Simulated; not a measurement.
**Formation energy and levels of the interstitial Na_i (void) in ZrO2 (P2_1/c)**

Charge states of Na_i (void) in ZrO2 (P2_1/c), set against the band edges. Model: a cell of 96 host atoms with 1 Na put in.

Calculated with an electronic-structure code; place-levels on r2SCAN runs: charge-transition levels and formation energies with image-charge correction and potential alignment at the atomic sites; PAW set soft_1.

## (1) The structure

The cell holds 97 atoms: 32 Zr, 64 O and 1 Na. Its edges and angles: a = 10.304 Å, b = 10.454 Å, c = 10.658 Å, α = 90.0°, β = 99.4°, γ = 90.0°. It derives from ZrO2 (space group P2_1/c). Nearest the centre at fractional (0.042, 0.491, 0.255): Na97 at 0.00 Å, Zr28 at 2.04 Å, O59 at 2.04 Å, O30 at 2.04 Å, O29 at 2.04 Å, O60 at 2.07 Å, O8 at 2.25 Å, Zr49 at 2.57 Å.

Screening for the image-charge correction: ε∞ = principal values (4.99, 5.46, 5.48), ε0 = principal values (17.55, 22.75, 24.92), computed on the host (DFPT, PBEsol, on the r2SCAN cell), and a cell off the functional's own equilibrium shifts the ionic part.

The cell's shortest repeat is 10.3 Å.

## (2) What was run first

Levels follow from differences of total energies between charge states, each relaxed by itself.

Each atom starts 0.05 Å or so off its site in a random direction. Forces are taken at one point at (¼, ¼, ¼). The cell holds 1 electron fewer than the neutral one, with a uniform background that keeps it neutral on the whole.

The sampling was tested on the host first: at the k-points planned (1x1x1 shifted 0.25 0.25 0.25) its energy lies 0.000 eV an atom from the dense-mesh value, under the bound of 0.02 eV set for this test; that bounds the host's error, not the defect's.

One of the inputs; charge, spin and start change from state to state.

The input, qp1.relax/input.yaml:

```yaml
crystal:
  lattice:
    - [5.15224356, 0.0, 0.00176417]
    - [0.0, 5.22701853, 0.0]
    - [-0.87177064, 0.0, 5.25741753]
  atoms:
    - { symbol: Zr, position: [0.7238563, 0.95788826, 0.79024022] }
    - { symbol: Zr, position: [0.7238563, 0.54211174, 0.29024022] }
    - { symbol: Zr, position: [0.2761437, 0.45788826, 0.70975978] }
    - { symbol: Zr, position: [0.2761437, 0.04211174, 0.20975978] }
    - { symbol: O, position: [0.06920479, 0.16631108, 0.84402479] }
    - { symbol: O, position: [0.06920479, 0.33368892, 0.34402479] }
    - { symbol: O, position: [0.55039684, 0.25737204, 0.0220931] }
    - { symbol: O, position: [0.44960316, 0.75737204, 0.4779069] }
    - { symbol: O, position: [0.55039684, 0.24262796, 0.5220931] }
    - { symbol: O, position: [0.44960316, 0.74262796, 0.9779069] }
    - { symbol: O, position: [0.93079521, 0.66631108, 0.65597521] }
    - { symbol: O, position: [0.93079521, 0.83368892, 0.15597521] }
  supercell: [2, 2, 2]
  defects:
    - { interstitial: { symbol: Na, position: [0.042245, 0.490765, 0.254874] } }
total_charge: 1
basis:
  ecutwfc: 500
  xc_grid: 2
hamiltonian:
  xc: r2scan
  pseudopotentials: { kind: paw, paw: { folder: soft_1 } }
kpoints:
  mp_grid: { grid: [1, 1, 1], shift: [0.25, 0.25, 0.25] }
scf:
  occupations: { method: fixed }
  max_iter: 100
output:
  forces: true
  charged_corrections:
    epsilon: [[5.41, 0.0, 0.17], [0.0, 5.46, 0.0], [0.17, 0.0, 5.06]]
    static_epsilon: [[24.57, 0.0, 1.56], [0.0, 22.75, 0.0], [1.56, 0.0, 17.9]]
relax:
  f_tol: 0.02
  max_steps: 80
  random_displacement: { amplitude: 0.05, seed: 2705 }
checkpoint:
  write: "../qp1.relax.run"
  compress: false
  write_wavefunctions: true
  write_every: 100000
```

Launch:

```
dft run input.yaml --threads 4 --pin off --max-ram 15073MiB --backend cpu --events-out ev --progress --plain --runs-dir out
```

Defect states can disperse in a cell of this size, so the energy is taken again at a 2×2×2 shifted mesh, on the relaxed structure.

The run of this state that the levels use, under r2SCAN:

The input, qp1.point/input.yaml:

```yaml
crystal:
  checkpoint: "../qp1.relax.run"
  host: checkpoint
total_charge: 1
basis:
  ecutwfc: 500
  xc_grid: 2
hamiltonian:
  xc: r2scan
  pseudopotentials: { kind: paw, paw: { folder: soft_1 } }
kpoints:
  mp_grid: { grid: [2, 2, 2], shift: [0.5, 0.5, 0.5] }
scf:
  occupations: { method: fermi_dirac, width: 0.01 }
  max_iter: 100
output:
  forces: true
  eigenvalues: true
  charged_corrections:
    epsilon: [[5.41, 0.0, 0.17], [0.0, 5.46, 0.0], [0.17, 0.0, 5.06]]
    static_epsilon: [[24.57, 0.0, 1.56], [0.0, 22.75, 0.0], [1.56, 0.0, 17.9]]
    defect_position: [0.042245, 0.490765, 0.254874]
  eigenstates: { localisation: true }
  populations: true
  band_densities: [{ bands: [v1, v1] }, { bands: [c1, c1] }]
  write_density: true
  write_potential: true
  volumetric_format: npy
checkpoint:
  read: "../qp1.relax.run"
  write: "../qp1.point.run"
  compress: false
  write_wavefunctions: false
  write_every: 100000
```

Relaxations under r2SCAN at one point at (¼, ¼, ¼); times on 4 threads of Arm Neoverse V1, shared host:

| charge | moment (μB) | occupations | outcome | steps | largest displacement against the far atoms (Å) | time |
| --- | --- | --- | --- | --- | --- | --- |
| 0 | 1 | fixed | converged | 6 | 0.28 | 17 min |
| +1 | 0 | fixed | converged | 6 | 0.30 | 6.1 min |

Single points under r2SCAN at a 2×2×2 shifted mesh; times on 4 threads of Arm Neoverse V1, shared host:

| charge | moment (μB) | occupations | outcome | time |
| --- | --- | --- | --- | --- |
| 0 | 1 | fermi-dirac | converged | 16 min |
| +1 | 0 | fermi-dirac | converged | 5.3 min |

Distances (Å) from Na97 to the nearest atoms after relaxation with r2SCAN:

| charge | moment (μB) | 1. | 2. | 3. | 4. | 5. | 6. |
| --- | --- | --- | --- | --- | --- | --- | --- |
| 0 | 1 | O 2.05 | O 2.05 | O 2.17 | O 2.23 | O 2.24 | Zr 2.46 |
| +1 | 0 | O 2.05 | O 2.05 | O 2.16 | O 2.23 | O 2.25 | Zr 2.46 |

## (3) Placing the levels, r2SCAN

A charged cell interacts with its images and the background, and its potential has another zero than the host's. place-levels removes the first by a point-charge model, screened by the static dielectric constant since the ions have relaxed around the charge, and the second by comparing potentials at atoms far from the defect.

The host is a run of the defect-free crystal in the same cutoffs, grids and k-points, so that basis and sampling errors cancel in part in the differences. The host is run in a cell of 12 atoms on a matching mesh. Its band edges are searched through the zone by a band path, so the gap is smaller than, or equal to, that on the mesh. Chemical potentials are energies per atom of Na (bcc), run with the same functional and cutoff.

The input, levels.point.yaml:

```yaml
host:
  run: host.point.run
states: [q0_M1.point.run, qp1.point.run]
geometry_from:
  q0_M1.point.run: q0_M1.relax.run
  qp1.point.run: qp1.relax.run
  host.point.run: host.relax.run
chemical_potentials:
  Na:
    energy: -1488.616329
    dataset: <sha256 of the dataset>
epsilon:
  - [5.41, 0.0, 0.17]
  - [0.0, 5.46, 0.0]
  - [0.17, 0.0, 5.06]
static_epsilon:
  - [24.57, 0.0, 1.56]
  - [0.0, 22.75, 0.0]
  - [1.56, 0.0, 17.9]
vertical:
  - { from: qp1.point.run, to: qp1.point_neutral.run }
```

Launch:

```
dft place-levels levels.point.yaml -- --threads 4 --pin off --max-ram 15073MiB
```

Numbers of over 12 decimals in the logs are rounded to 6 here.

Log:

```text
[... repeated set-up lines and file paths are left out, and long positions are rounded to six places ...]
(+1/0) 4.155 eV above the valence edge, 0.004 eV under the conduction edge
formation energy of charge +1: -1.263 eV with the Fermi level at the valence edge
formation energy of charge 0: +2.891 eV with the Fermi level at the valence edge
vertical +1 to 0: no energy, since no alignment is typed
  the change from vertical[0].from (qp1.point.run) to vertical[0].to (qp1.point_neutral.run): by its potential at epsilon [[5.41, 0, 0.17], [0, 5.46, 0], [0.17, 0, 5.06]] it stands at 0.047 0.488 0.280, with an rms radius of about 6.6 Å (4.1 4.0 3.2 Å across [...]
  edges by r2scan, gap 4.159 eV; the host is sampled to repeats of 27.12 Å
  the defect's cells are sampled to repeats of 27.12 Å, like sampling
  charge +1: -172324.1708 eV with its correction of +0.192 eV, at epsilon [[24.57, 0, 1.56], [0, 22.75, 0], [1.56, 0, 17.9]], aligned at sites: +0.1015 eV, mean over 51 atomic sites at or beyond 5.15 Å from the defect at [0.0422, 0.4908, 0.2549], with [...]
  charge 0: +0.000 eV for its dipole among its images, +0.000 omitted
  of states[1] (qp1.point.run): it parts from the run at its places by a charge that spreads by about 4.1 Å along one vector (1.8 Å or more is wide), by its potential at epsilon [[5.41, 0, 0.17], [0, 5.46, 0], [0.17, 0, 5.06]], taken for that of held ions [...]
  of states[0] (q0_M1.point.run): its displacements don't fall off away from the defect: farther atoms stand 0.023 Å off the host's places. [...]
  of vertical[0].from (qp1.point.run): it parts from the run at its places by a charge that spreads by about 4.1 Å along one vector (1.8 Å or more is wide), by its potential at epsilon [[5.41, 0, 0.17], [0, 5.46, 0], [0.17, 0, 5.06]], taken for that of held [...]
  of vertical[0].to (qp1.point_neutral.run): its moments are held at its close (magnetization.spin_locking), by a field of 0.008 eV a Bohr magneton, and its energy and levels are of the state that this holds: a run that lets them go can end lower; [...]
```

Elapsed: 0.27 s, on 4 threads of Arm Neoverse V1, shared host.

Levels between the charges placed, in eV above the valence top:

|  | gap (eV) | (+1/0) |
| --- | --- | --- |
| r2SCAN | 4.16 | 4.15 |

Corrections by state:

| charge | moment (μB) | image terms and alignment (eV) | band filling (eV) | ε used | over the lowest of its charge, as the program ranks them, band filling apart (eV) |
| --- | --- | --- | --- | --- | --- |
| +1 | 0.0 | 0.192 | - | principal values (17.55, 22.75, 24.92) | 0.000 |
| 0 | 1.0 | 0.000 | - | - | 0.000 |

The charged structures listed were also run neutral, and place-levels reads from each pair, by the potential or the spins, how wide the charge is by which they differ; that can be the carrier of either run.

| charge | rms radius (Å) | spread where it is widest against the cell (Å) | wide from (Å) | reading |
| --- | --- | --- | --- | --- |
| +1 | 6.6 | 4.14 | 1.76 | wide |

The neutral runs of these pairs need not share the spin of the lowest neutral state, and very wide values only mean spread over the cell.

From the program's caveats on the states, each cut to its opening words:

- charge +1: it parts from the run at its places by a charge that spreads by about 4.1 Å along one vector (1.8 Å or more is wide), by its potential at epsilon [[5.41, 0, [...]
- charge 0 (1 μB): its displacements don't fall off away from the defect: farther atoms stand 0.023 Å off the host's places
- charge 0 (1 μB): its moments are held at its close (magnetization.spin_locking), by a field of 0.004 eV a Bohr magneton, and its energy and levels are of the state that this [...]
- charge 0 (1 μB): flagged: stability check not made

The host's formation energy from the elements is -3.743 eV per atom; it sets how far the chemical potentials can move.

Limit set by the element alone; other compounds of these elements are not counted. Chemical potentials from the elements' reference states: O 0.00 eV, Zr -11.23 eV, Na 0.00 eV. Formation energies (O-rich), with the Fermi level at the valence top and at the conduction bottom (gap 4.16 eV):

| charge | at valence top (eV) | at conduction bottom (eV) | correction included (eV) |
| --- | --- | --- | --- |
| +1 | -1.26 | 2.90 | 0.19 |
| 0 | 2.89 | 2.89 | 0.00 |

(Fermi level (eV), lowest formation energy (eV)): (0.00, -1.26), (0.38, -0.89), (0.76, -0.51), (1.13, -0.13), (1.51, 0.25), (1.89, 0.63), (2.27, 1.01), (2.65, 1.38), (3.03, 1.76), (3.40, 2.14), (3.78, 2.52), (4.16, 2.89)

Limit set by the element alone; other compounds of these elements are not counted. Chemical potentials from the elements' reference states: Zr 0.00 eV, O -5.61 eV, Na 0.00 eV. Formation energy by charge state (Zr-rich; gap 4.16 eV):

| charge | at valence top (eV) | at conduction bottom (eV) | correction included (eV) |
| --- | --- | --- | --- |
| +1 | -1.26 | 2.90 | 0.19 |
| 0 | 2.89 | 2.89 | 0.00 |

(Fermi level (eV), lowest formation energy (eV)): (0.00, -1.26), (0.38, -0.89), (0.76, -0.51), (1.13, -0.13), (1.51, 0.25), (1.89, 0.63), (2.27, 1.01), (2.65, 1.38), (3.03, 1.76), (3.40, 2.14), (3.78, 2.52), (4.16, 2.89)

## (4) The same at the relaxations' own k-points

The relaxations' own energies give the levels at their sampling, for comparison.

The input, levels.relax_mesh.yaml:

```yaml
host:
  run: host.relax.run
states: [q0_M1.relax.run, qp1.relax.run]
chemical_potentials:
  Na:
    energy: -1488.616329
    dataset: <sha256 of the dataset>
```

Launch:

```
dft place-levels levels.relax_mesh.yaml -- --threads 4 --pin off --max-ram 15073MiB
```

Log:

```text
(+1/0) 4.158 eV above the valence edge, 0.000 eV under the conduction edge
formation energy of charge +1: -1.264 eV with the Fermi level at the valence edge
formation energy of charge 0: +2.895 eV with the Fermi level at the valence edge
  edges by r2scan, gap 4.159 eV; the host is sampled to repeats of 14.68 Å
[... the lines on each state left out ...]
```

The job ended after 0.11 s (4 threads).

Levels between neighbouring charges, in eV above the valence top:

|  | gap (eV) | (+1/0) |
| --- | --- | --- |
| one point at (¼, ¼, ¼) | 4.16 | 4.16 |
| a 2×2×2 shifted mesh | 4.16 | 4.15 |

Going from one point at (¼, ¼, ¼) to a 2×2×2 shifted mesh moves the levels that carry no band-filling term by up to 0.00 eV and formation energies against the elements by up to 0.00 eV.

## (5) Results

| Property | Result |
| --- | --- |
| gap of the host | 4.16 eV (r2SCAN) |
| level (plus 1/0) | 4.15 eV above the valence top, at the conduction bottom |
| lowest of the charges placed, just above the valence top (0.02 eV) | +1 |
| lowest of the charges placed, just below the conduction bottom (0.02 eV) | +1 |
| lowest formation energy at mid-gap of the charges run, O-rich | 0.82 eV |
| lowest formation energy at mid-gap of the charges run, Zr-rich | 0.82 eV |

**Reading.** Of the charges placed (0 and +1), +1 is the lowest from 0.02 eV above the valence top to 0.02 eV below the conduction bottom, a gap of 4.16 eV. (+1/0) lies 0.00 eV from a band edge, less than the doubt on such levels. Charges above +1 and below 0 were not placed, so these runs say nothing of levels that involve them. States placed: +1 at 0 μB; 0 at 1 μB. Other spin states or structures, where not listed, weren't placed. Na is taken at its element; compounds, which aren't counted here, bound the chemical potentials and would shift these formation energies. Going from one point at (¼, ¼, ¼) to a 2×2×2 shifted mesh moves the levels that carry no band-filling term by up to 0.00 eV and formation energies against the elements by up to 0.00 eV. Limits: r2SCAN makes the gap too small and tends to spread out bound carriers; where a gas molecule sets a chemical potential or the host's formation energy, its binding is uncorrected.

[Logs are printed without paths, hosts, clocks, repeated set-up lines and the standing remarks that a program may print on its own settings, such as how far it seeks lower states.]

[Hosts, paths, dates, database ids (printed as entryN), source tags and the programs' standing remarks are cut or masked in the printed files.]

[Where a table of states has a column of steps, it counts the stored structures, which are thinned; the runs took as many ionic steps or more.]

[A defect's name tells the site on which it was built; relaxed atoms can leave that site.]

[For some hosts the program warned that the k-mesh of the response run may be too coarse for force constants and the static dielectric constant; such warnings are not shown here.]
